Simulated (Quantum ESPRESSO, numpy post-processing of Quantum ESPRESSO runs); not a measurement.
# Pisarenko plot of n-type WS₂ at 300 K: density-of-states mass and the onset of degeneracy

A Seebeck coefficient and a carrier density are often the only transport data at hand for a doped semiconductor. The Pisarenko plot, $|S|$ against $\ln n$, turns them into a density-of-states mass and invites extrapolation to the heavy dopings of interest for thermoelectric use. For WS₂ we extract the mass from four light dopings and test the extrapolation on two heavier ones.

## From the Boltzmann equation to a straight line

We take one parabolic band, or several equivalent valleys, with a relaxation time independent of energy. The conductivity per unit energy then grows as $E^{3/2}$, and the Boltzmann equation gives

$$|S|=\frac{k_B}{e}\left[\frac{5}{3}\,\frac{F_{3/2}(\eta)}{F_{1/2}(\eta)}-\eta\right],\qquad F_j(\eta)=\int_0^\infty\frac{t^j\,dt}{e^{t-\eta}+1},$$

where $\eta$ is the Fermi level above the band edge in units of $k_BT$. The negative sign of $S$ for electrons is dropped. The carrier density fixes $\eta$ through

$$x\equiv\frac{n}{N}=\frac{2}{\sqrt\pi}F_{1/2}(\eta),\qquad N=2\left(\frac{2\pi m_dk_BT}{h^2}\right)^{3/2}.$$

Far from degeneracy the Fermi function becomes an exponential. The first term in the bracket tends to $5/2$ and $\eta$ to $\ln x$, so that

$$|S|=\frac{k_B}{e}\left(\frac52-\ln\frac nN\right).$$

The slope against $\ln n$ is $-k_B/e$ whatever the mass. The material enters only through the height of the line, which gives $N$ and hence $m_d$.

To the next order in $x$, $\eta=\ln x+x/\sqrt8$, and the first term in the bracket becomes $\frac52(1+x/2^{5/2})$. Therefore

$$|S|=\frac{k_B}{e}\left[\frac52-\ln x+c\,x\right],\qquad c=\frac{5}{2^{7/2}}-\frac1{\sqrt8}.$$

Since $c$ is positive, degeneracy lifts $|S|$ above the straight line.

## The fitted line

The crystal is the layered hexagonal 2H form of WS₂. The Seebeck coefficients are computed, with rigid bands, fully ionised dopants and no phonon drag; each is the mean of the diagonal of the tensor. Starting structures of one or more of the runs came from the Crystallography Open Database.

| quantity | symbol | value | unit | origin |
| --- | --- | --- | --- | --- |
| temperature | $T$ | 300 | K | setting of the series |
| first withheld doping | $n_1^*$ | 1.0×10²⁰ | cm⁻³ | setting of the series |
| second withheld doping | $n_2^*$ | 3.0×10²⁰ | cm⁻³ | setting of the series |
| ∣S∣ at the lightest fitted doping, 1×10¹⁸ cm⁻³ | $∣S_0∣$ | 577.2 | µV/K | computed [1] |

[1] Computed: Quantum ESPRESSO runs, post-processed, DFT PBEsol, spin-orbit coupling, plane waves, PseudoDojo fully relativistic norm-conserving pseudopotentials.

Constants: $k_B$ = 8.6173×10⁻⁵ eV/K; $m_0$ = 9.1094×10⁻³¹ kg; $h$ = 6.6261×10⁻³⁴ J s; $k_B$ = 1.3806×10⁻²³ J/K.

With $X=\ln(n/10^{18}\,\mathrm{cm^{-3}})$, the four fitted rows give the sums needed for least squares.

Fitted rows, X = ln(n/10¹⁸ cm⁻³); u = X less its mean, w = |S| less its mean; the sums of the last two columns are S_xx and S_xy (computed: Quantum ESPRESSO runs, post-processed, DFT PBEsol, spin-orbit coupling, plane waves, PseudoDojo fully relativistic norm-conserving pseudopotentials):

| n (cm⁻³) | X | ∣S∣ (µV/K) | u | w | u² | u·w |
| --- | --- | --- | --- | --- | --- | --- |
| 1×10¹⁸ | 0.000 | 577.2 | −1.7007 | 145.17 | 2.8924 | −246.89 |
| 3×10¹⁸ | 1.099 | 482.8 | −0.6017 | 50.77 | 0.3620 | −30.55 |
| 1×10¹⁹ | 2.303 | 380.0 | 0.6023 | −52.03 | 0.3628 | −31.34 |
| 3×10¹⁹ | 3.401 | 288.1 | 1.7003 | −143.93 | 2.8910 | −244.72 |
| sum | 6.803 | 1728.1 |  |  | 6.5082 | −553.50 |
| mean | 1.7007 | 432.03 |  |  |  |  |

The slope and the intercept are

$$b=\frac{S_{xy}}{S_{xx}}=\frac{-553.50}{6.5082}=-85.05\ \mathrm{\mu V/K},$$

$$a=\bar Y-b\bar X=432.03+85.05\times1.7007=576.67\ \mathrm{\mu V/K}.$$

Residuals of the line, |S| less (intercept + slope × X) (arithmetic):

| X | ∣S∣ | line | residual |
| --- | --- | --- | --- |
| 0.000 | 577.2 | 576.67 | 0.53 |
| 1.099 | 482.8 | 483.20 | −0.40 |
| 2.303 | 380.0 | 380.80 | −0.80 |
| 3.401 | 288.1 | 287.41 | 0.69 |

The root of the summed squared residuals over $4-2$ degrees of freedom is $s=0.88\ \mathrm{\mu V/K}$. The residuals are positive at both ends and negative between, which is the upward curvature expected from the term $cx$.

The universal slope has the size

$$\frac{k_B}{e}=8.6173\times10^{-5}\ \mathrm{V/K}\times10^6\ \mathrm{\mu V/V}=86.17\ \mathrm{\mu V/K}.$$

## The mass

The limiting law holds best at the lightest fitted doping, so $N$ is taken from that row:

$$N=10^{18}\exp\left(\frac{577.2}{86.17}-2.5\right)=6.66\times10^{19}\ \mathrm{cm^{-3}}.$$

Solving the definition of $N$ for the mass, with a factor $10^6$ from $\mathrm{cm^{-3}}$ to $\mathrm{m^{-3}}$, gives

$$\frac{m_d}{m_0}=\frac{(6.66\times10^{19}\times10^6/2)^{2/3}\,(6.6261\times10^{-34})^2}{2\pi\,(1.3806\times10^{-23})(300)\,(9.1094\times10^{-31})}=1.92.$$

Mass that the same recipe gives from each fitted row (a rise at the heaviest rows holds the degeneracy that the recipe omits) (arithmetic):

| n (cm⁻³) | m_d (m₀) |
| --- | --- |
| 1×10¹⁸ | 1.92 |
| 3×10¹⁸ | 1.92 |
| 1×10¹⁹ | 1.93 |
| 3×10¹⁹ | 1.98 |

The rise in the last row comes from the degeneracy left out of this recipe. The mass counts all valleys together. Bulk WS₂ has an indirect gap, with six equivalent conduction minima between $\Gamma$ and K. If these alone counted, the additivity of $N\propto m^{3/2}$ would give each valley a mass of roughly $1.92/6^{2/3}\approx0.6\,m_0$.

Two further members of the series lie outside the fit.

Further members of the series, neither fitted nor withheld (lighter or heavier dopings) (computed: Quantum ESPRESSO runs, post-processed, DFT PBEsol, spin-orbit coupling, plane waves, PseudoDojo fully relativistic norm-conserving pseudopotentials):

| n (cm⁻³) | ∣S∣ (µV/K) |
| --- | --- |
| 1×10¹⁷ | 775.5 |
| 1×10²¹ | 72.5 |

Between $10^{17}$ and $10^{18}\ \mathrm{cm^{-3}}$, $|S|$ falls by $(775.5-577.2)\ \mathrm{\mu V/K}$. This difference is $(k_B/e)\ln10$ to within about $0.1\ \mathrm{\mu V/K}$, so the universal slope is reached at light doping.

## The two heavier dopings

At $n_1^*=1.0\times10^{20}\ \mathrm{cm^{-3}}$ the fitted line predicts

$$|S_1|_{\rm line}=576.67-85.05\ln100=185.0\ \mathrm{\mu V/K}.$$

With $c=0.0884$, the corrected law predicts

$$|S_1|_{\rm corr}=86.17\left[2.5-\ln\frac{1.0\times10^{20}}{6.66\times10^{19}}+0.0884\times1.502\right]$$

$$=86.17\,(2.5-0.4065+0.1327)=191.8\ \mathrm{\mu V/K}.$$

At $n_2^*=3.0\times10^{20}\ \mathrm{cm^{-3}}$ we have $x_2=3.0\times10^{20}/(6.66\times10^{19})=4.50$, and

$$|S_2|_{\rm line}=576.67-85.05\ln300=91.6\ \mathrm{\mu V/K},$$

$$|S_2|_{\rm corr}=86.17\,(2.5-\ln4.50+0.0884\times4.50)=120\ \mathrm{\mu V/K}.$$

An expansion in $x$ is doubtful at $x=4.50$, so we also evaluate the full integrals. The condition $(2/\sqrt\pi)F_{1/2}(\eta)=4.50$ is solved by bisection between $\eta=2$ and $4$. Substituting $t=y^2$ makes the integrand smooth at the origin, and Simpson's rule with steps of 0.1 up to $y=5$ suffices. The root is $\eta_2=3.01$.

Fermi integrals at that η (arithmetic):

| j | F_j(η) |
| --- | --- |
| 1/2 | 3.993 |
| 3/2 | 10.41 |

$$|S_2|_{\rm par}=86.17\left(\frac53\times\frac{10.41}{3.993}-3.01\right)=115\ \mathrm{\mu V/K}.$$

| step | symbol | value | unit |
| --- | --- | --- | --- |
| slope | $b$ | −85.05 | µV/K |
| intercept, ∣S∣ at 10¹⁸ cm⁻³ on the line | $a$ | 576.67 | µV/K |
| scatter about the line | $s$ | 0.88 | µV/K |
| k_B/e | $k_B/e$ | 86.17 | µV/K |
| effective density of states from that row, where the limit law holds best | $N$ | 6.66×10¹⁹ | cm⁻³ |
| density-of-states mass, all valleys together | $m_d$ | 1.92 | m₀ |
| predicted ∣S∣ at the first withheld doping, fitted line | $∣S_1∣_{\rm line}$ | 185.0 | µV/K |
| the same with the degeneracy term | $∣S_1∣_{\rm corr}$ | 191.8 | µV/K |
| n/N at the second withheld doping | $x_2$ | 4.50 | – |
| predicted ∣S∣ there, fitted line | $∣S_2∣_{\rm line}$ | 91.6 | µV/K |
| the same with the degeneracy term | $∣S_2∣_{\rm corr}$ | 120 | µV/K |
| reduced Fermi level of a parabolic band there | $\eta_2$ | 3.01 | – |
| ∣S∣ of a parabolic band with the full integrals | $∣S_2∣_{\rm par}$ | 115 | µV/K |

## What the comparison shows

The references for the withheld dopings and for the mass are full calculations from the same kind of runs, at the PBEsol level with spin-orbit coupling. For $|S|$ they share the constant relaxation time, so they test the parabolic band and the expansion, not the scattering.

| quantity | this estimate | held against | unit | estimate less reference |
| --- | --- | --- | --- | --- |
| ∣S∣ at 1×10²⁰ cm⁻³, fitted line | 185.0 | 193.8 (a) | µV/K | −8.8 (−4.5 %) |
| the same, with the degeneracy term | 191.8 | 193.8 (a) | µV/K | −2.0 (−1.0 %) |
| ∣S∣ at 3×10²⁰ cm⁻³, fitted line | 91.6 | 124 (a) | µV/K | −32.4 (−26 %) |
| the same, with the degeneracy term | 120 | 124 (a) | µV/K | −4.0 (−3.2 %) |
| the same, parabolic band with the full integrals | 115 | 124 (a) | µV/K | −9.0 (−7.3 %) |
| size of the slope: k_B/e against the fitted one | 86.17 | 85.05 (b) | µV/K | +1.1 (+1.3 %) |
| density-of-states mass, against the value from the integrated density of states at 300 K | 1.92 | 1.89 (c) | m₀ | +0.030 (+1.6 %) |

(a) Full calculation of the withheld doping, by Quantum ESPRESSO runs, post-processed, DFT PBEsol, spin-orbit coupling, plane waves, PseudoDojo fully relativistic norm-conserving pseudopotentials.

(b) The fit above.

(c) Full calculation, as in [1].

**Slope.** The fitted slope is 1.3 % smaller than $k_B/e$. Differentiating the corrected law gives a local slope of size $(k_B/e)(1-cx)$, reduced by about 4 % at the heaviest fitted row and by much less at the lighter ones. An average reduction near 1 % is therefore the effect of degeneracy.

**Mass.** The value from $|S|$ exceeds that from state counting by 1.6 %. Since $N\propto m_d^{3/2}$, replacing the constant $5/2$ by a value about 0.02 larger would remove the difference. The mean transport energy is thus very nearly that of a parabolic band.

**Heavier dopings.** The line fails by 8.8 and then by $32.4\ \mathrm{\mu V/K}$, always too low. At the heavier doping, the full parabolic integrals recover $23.4\ \mathrm{\mu V/K}$ of the miss, so degeneracy is its main cause. The remaining $9.0\ \mathrm{\mu V/K}$ reflects the real band shape. The full calculation places the Fermi level almost where the parabolic band does, and it finds the excess in the layer plane; along the layer normal $|S|$ is close to the parabolic value. In the plane, then, the conductivity per unit energy rises faster than $E^{3/2}$, which gives more weight to electrons of high energy. Non-parabolic minima or further valleys could both act in this way, and the comparison does not separate them.

The corrected law comes closer there than the full integrals, but only because two errors cancel. Cutting the series raises the estimate by about $5\ \mathrm{\mu V/K}$, while the parabolic band lowers it by 9. The first omitted term goes as $x^2$, so at the lighter withheld doping the cut costs only about $0.6\ \mathrm{\mu V/K}$. The agreement within 1.0 % there is largely earned.

## Range of validity

**Doping.** The straight line needs $n\ll N$. At 300 K its degeneracy error stays below about $1\ \mathrm{\mu V/K}$ up to roughly $9\times10^{18}\ \mathrm{cm^{-3}}$, where $(k_B/e)\,cx$ reaches that size. The first correction serves to about $10^{20}\ \mathrm{cm^{-3}}$; beyond that the full integrals are needed, and for this material the real band shape as well. The fitted line even reaches zero near $9\times10^{20}\ \mathrm{cm^{-3}}$, whereas the computed $|S|$ at $10^{21}\ \mathrm{cm^{-3}}$ is still $72.5\ \mathrm{\mu V/K}$. For $\eta\gg1$, expanding the integrals gives

$$|S|\simeq\frac{k_B}{e}\frac{\pi^2}{2\eta},\qquad \eta\propto n^{2/3},$$

so a parabolic band approaches zero as $n^{-2/3}$ without crossing it.

**Temperature.** For a fixed mass these density limits move with $N\propto T^{3/2}$. At high temperature, thermally excited holes eventually reduce $|S|$; at low temperature, incomplete ionisation and phonon drag can enter.

**Scattering.** For $\tau\propto E^r$ the non-degenerate average energy is $(5/2+r)k_BT$. The constant becomes 2 for acoustic phonons ($r=-1/2$) and 4 for ionised impurities ($r=3/2$), with the slope unchanged. Reading measured data with $5/2$ would then give about 0.7 times the true mass in the first case and about 2.7 times the true mass in the second. For a real sample, the scattering mechanism therefore matters far more than the 1.6 % difference found here.

**Size.** In films of a few layers, confinement changes the valleys and replaces the three-dimensional $N$ by a density of states for two-dimensional subbands.

Measured cost of this study's runs, whether or not they are used above (Quantum ESPRESSO's pw.x, PBEsol, spin-orbit, WS2, 6 atoms, cutoff 74 Ry), all on 4 MPI ranks of AMD EPYC 9R14 (Zen 4), shared host:

| run | k-mesh | dense mesh | wall time |
| --- | --- | --- | --- |
| SCF | 12×12×4 | – | 4.8 min |
| states at fixed density | 18×18×4 | 18×18×4 | 6.2 min |

Each time is that of one step. Some steps read the files of earlier runs, which need not all be listed here.

[This study's Quantum ESPRESSO runs used version 7.5.]
